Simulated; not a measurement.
## Magnetic state of VCl2O from several starts

A self-consistent run ends on one state, which hangs on the start. Several orders of VCl2O are therefore started and their energies compared.

Calculated with an electronic-structure code; LDA; plane-wave spin-polarised DFT, collinear, default PAW files, self-consistent single point.

This is a report of a sequence of runs, with most program output left out.

In doubt: warnings of the run leave room for a lower electronic state (steps 3, 5), so energies may not be the lowest and differences between runs may mislead; couplings from runs with rigid moments are approximate, which bears on exchange couplings and what follows from them.

**1. Set-up**

The structure is orthorhombic, space group Immm (No. 71). Conventional cell: a = 3.518 Å, b = 3.642 Å, c = 13.089 Å, α = 90.00°, β = 90.00°, γ = 90.00°. Nearest to V lie 2 O at 1.82 Å and 4 Cl at 2.42 Å. Nearest to Cl lie 2 V at 2.42 Å. Nearest to O lie 2 V at 1.82 Å. Farther neighbours and most contacts between anions are not listed.

**2. Start 1: ferro +**

The first start has every moment pointing the same way.

Input file input.yaml:

```yaml
crystal:
  lattice:
    - [-1.758944, 1.82108, 6.544549]
    - [1.758944, -1.82108, 6.544549]
    - [1.758944, 1.82108, -6.544549]
  atoms:
    - { symbol: V, position: [0.5, 0.0, 0.5], spin: 2.0 }
    - { symbol: Cl, position: [0.627182, 0.627182, 0.0] }
    - { symbol: Cl, position: [0.372818, 0.372818, 0.0] }
    - { symbol: O, position: [0.0, 0.0, 0.0] }
magnetization:
  spin_polarized: true
kpoints:
  mp_grid: { grid: [12, 12, 12] }
hamiltonian:
  xc: lda
scf:
  occupations: { method: fermi_dirac, width: 0.1 }
checkpoint:
  write: ground.run
  compress: false
  write_wavefunctions: false
  write_every: 100000
```

On the command line:

```sh
> dft run input.yaml --threads 2 --pin off --max-ram 5120MiB --backend cpu --events-out ev --progress --plain --runs-dir out
```

Wall time 34 s (2 threads of Arm Neoverse V1, shared host); peak memory 0.9 GiB.

Site moment by atom:

| atom | site moment (μB) |
| --- | --- |
| V1 | 0.781 |
| Cl2 | -0.010 |
| Cl3 | -0.010 |
| O4 | -0.091 |

The run ends ferromagnetic, with moments up to 0.781 μB.

**3. Order 2, typed as antiferro q=(0,0,1/2) +−**

Wavevectors q are in fractions of the reciprocal vectors of the first cell as typed.

Opposed moments come next; the k mesh has the same density, so that energies compare.

This order needs a doubled cell of 8 atoms.

input.yaml, the sections that differ from step 2:

```yaml
crystal:
  lattice:
    - [-1.758944, 1.82108, 6.544549]
    - [1.758944, -1.82108, 6.544549]
    - [3.517888, 3.64216, -13.089098]
  atoms:
    - { symbol: V, position: [0.5, 0.0, 0.25], spin: 2.0 }
    - { symbol: V, position: [0.5, 0.0, 0.75], spin: -2.0 }
    - { symbol: Cl, position: [0.627182, 0.627182, 0.0] }
    - { symbol: Cl, position: [0.627182, 0.627182, 0.5] }
    - { symbol: Cl, position: [0.372818, 0.372818, 0.0] }
    - { symbol: Cl, position: [0.372818, 0.372818, 0.5] }
    - { symbol: O, position: [0.0, 0.0, 0.0] }
    - { symbol: O, position: [0.0, 0.0, 0.5] }
kpoints:
  mp_grid: { grid: [12, 12, 6] }
# magnetization, hamiltonian, scf, checkpoint: as in step 2
```

The job ended after 93 s (2 threads; peak memory 1.9 GiB; 3.1 min of CPU time).

Site moment by atom:

| atom | site moment (μB) |
| --- | --- |
| V1 | 0.628 |
| V2 | -0.628 |
| Cl3 | 0.000 |
| Cl4 | 0.000 |
| Cl5 | 0.000 |
| Cl6 | 0.000 |
| O7 | 0.000 |
| O8 | 0.000 |

The run ends antiferromagnetic, with moments up to 0.628 μB, 3.56 meV an atom above the first run in free energy.

**4. Run 3 (antiferro q=(0,1/2,0) +−)**

A self-consistent run from these starting moments shows which magnetic state they lead to.

This order needs a doubled cell of 8 atoms.

This run holds the same structure in another cell (b 7.017 → 14.034 Å, c 14.034 → 7.017 Å).

input.yaml, the sections that differ from step 3:

```yaml
crystal:
  lattice:
    - [-1.758944, 1.82108, 6.544549]
    - [3.517888, -3.64216, 13.089098]
    - [1.758944, 1.82108, -6.544549]
  atoms:
    - { symbol: V, position: [0.5, 0.0, 0.5], spin: 2.0 }
    - { symbol: V, position: [0.5, 0.5, 0.5], spin: -2.0 }
    - { symbol: Cl, position: [0.627182, 0.313591, 0.0] }
    - { symbol: Cl, position: [0.627182, 0.813591, 0.0] }
    - { symbol: Cl, position: [0.372818, 0.186409, 0.0] }
    - { symbol: Cl, position: [0.372818, 0.686409, 0.0] }
    - { symbol: O, position: [0.0, 0.0, 0.0] }
    - { symbol: O, position: [0.0, 0.5, 0.0] }
kpoints:
  mp_grid: { grid: [12, 6, 12] }
# magnetization, hamiltonian, scf, checkpoint: as in step 3
```

Wall time 88 s (2 threads); peak memory 1.9 GiB.

Site moment by atom:

| atom | site moment (μB) |
| --- | --- |
| V1 | 0.699 |
| V2 | -0.699 |
| Cl3 | 0.000 |
| Cl4 | 0.000 |
| Cl5 | 0.000 |
| Cl6 | 0.000 |
| O7 | -0.081 |
| O8 | 0.081 |

The run ends antiferromagnetic, with moments up to 0.699 μB, 0.208 meV an atom below the first run in free energy.

**5. Start 4: antiferro q=(0,1/2,1/2) +−**

The density is converged from the given moments; the state reached depends on that start.

The cell is doubled to 8 atoms to hold this order.

This run holds the same structure in another cell (c 7.017 → 3.518 Å, α 151.0 → 75.5°, β 149.9 → 104.5°).

input.yaml, the sections that differ from step 4:

```yaml
crystal:
  lattice:
    - [-1.758944, 1.82108, 6.544549]
    - [3.517888, -3.64216, 13.089098]
    - [3.517888, 0.0, 0.0]
  atoms:
    - { symbol: V, position: [0.5, 0.75, 0.5], spin: 2.0 }
    - { symbol: V, position: [0.5, 0.25, 0.5], spin: -2.0 }
    - { symbol: Cl, position: [0.627182, 0.313591, 0.0] }
    - { symbol: Cl, position: [0.627182, 0.813591, 0.0] }
    - { symbol: Cl, position: [0.372818, 0.186409, 0.0] }
    - { symbol: Cl, position: [0.372818, 0.686409, 0.0] }
    - { symbol: O, position: [0.0, 0.0, 0.0] }
    - { symbol: O, position: [0.0, 0.5, 0.0] }
# magnetization, kpoints, hamiltonian, scf, checkpoint: as in step 4
```

Run time: 84 s. Hardware: 2 threads; peak memory 1.9 GiB.

The run ends antiferromagnetic, with moments up to 0.662 μB, 7.63 meV an atom above the first run in free energy.

**6. The states side by side**

Lowest of the starts tried; no proof of the ground state. Ranking, by row:

| typed order | final state | order kept | energy over the lowest (meV an atom) | energy (meV a magnetic atom) | largest moment (μB) | net moment (μB a cell) | atoms |
| --- | --- | --- | --- | --- | --- | --- | --- |
| antiferro q=(0,1/2,0) +- | antiferromagnetic | yes | 0 | 0 | 0.699 | 0 | 8 |
| ferro + | ferromagnetic | yes | 0.208 | 0.832 | 0.781 | 0.995 | 4 |
| antiferro q=(0,0,1/2) +- | antiferromagnetic | yes | 3.771 | 15.08 | 0.628 | 0 | 8 |
| antiferro q=(0,1/2,1/2) +- | antiferromagnetic | yes | 7.838 | 31.35 | 0.662 | 0 | 8 |

**7. Do the couplings give these energies?**

Couplings from a run on the lowest state (rigid moments), the nearest shells, then any above a tenth of the largest J:

| pair | distance (Å) | mean J (meV) | range within the shell (meV) |
| --- | --- | --- | --- |
| V–V | 3.52 | -2.07 | 0 |
| V–V | 3.64 | 4.67 | 0 |
| V–V | 5.06 | 0.632 | 0 |
| V–V | 7.02 | 0.00849 | 0 |
| V–V | 7.04 | -0.922 | 0 |
| V–V | 7.28 | 1.12 | 0 |
| V–V | 7.92 | -0.0392 | 0 |
| V–V | 8.09 | 0.222 | 0 |

With E = −Σ J e·e over ordered pairs, summed pair by pair out to 11.35 Å, the orders cost (meV a magnetic atom):

| typed order | self-consistent | from the couplings |
| --- | --- | --- |
| antiferro q=(0,1/2,0) +- | 0.0 | 0.0 |
| ferro + | 0.8 | 1.3 |
| antiferro q=(0,0,1/2) +- | 15.1 | 13.4 |
| antiferro q=(0,1/2,1/2) +- | 31.4 | 24.9 |

**8. Outcome**

| Property | Result |
| --- | --- |
| lowest state found | antiferromagnetic (typed antiferro q=(0,1/2,0) +−) |
| largest site moment in that state | 0.699 μB |
| net moment a cell in that state | 0 μB |
| next state | ferromagnetic, 0.832 meV a magnetic atom higher |

In words: Of the runs that finished, the antiferromagnetic state from the start «antiferro q=(0,1/2,0) +−» lies lowest, with moments up to 0.699 μB, 0.83 meV a magnetic atom below the next, a ferromagnetic state. The two lowest states lie so close that the mesh, the functional or spin–orbit coupling could swap them. A coupling run on the lowest state with moments reads a negative rotation (-6.9 meV a cell at q = (0.08, -0.33, -0.08) of its cell, a point of a coarse mesh), so another order, collinear or not, may lie lower; for orders in the ranking the self-consistent energies outweigh this reading. The couplings rank the orders as the self-consistent runs do; the largest miss is 6.44 meV, on an order at 31.4 meV. The smearing matters: by the energies extrapolated to zero width, «ferro +» would come first. These are free energies at a smearing of 0.1 eV; extrapolated to zero width the step to the next state is -2.82 meV a magnetic atom.

To bear in mind: Only free energies at a smearing of 0.1 eV are compared; with states at the Fermi level the differences shift at zero width. Only 4 distinct collinear end states were compared; further patterns, canted and longer-period orders are not in the ranking. The cell is a computed entry of a database, at its computed volume; whether it is the phase that this substance takes at low temperature was not checked, so the results belong to this structure alone. This state has no gap, for one spin at least. Whether the real crystal is a metal was not checked: correlation or a distortion that this level or cell lacks can open a gap in such compounds.

[Logs and program files are shortened in this print: banners, set-up blocks, solver, clock and traceback lines can be left out without a mark of their own.]

[Logs are printed without paths, hosts, clocks, repeated set-up lines and the standing remarks that a program may print on its own settings, such as how far it seeks lower states.]

[Hosts, paths, dates, database ids (printed as entryN), source tags and the programs' standing remarks are cut or masked in the printed files.]

[Where a cell is said to come from a database of computed structures, the database is the Materials Project.]
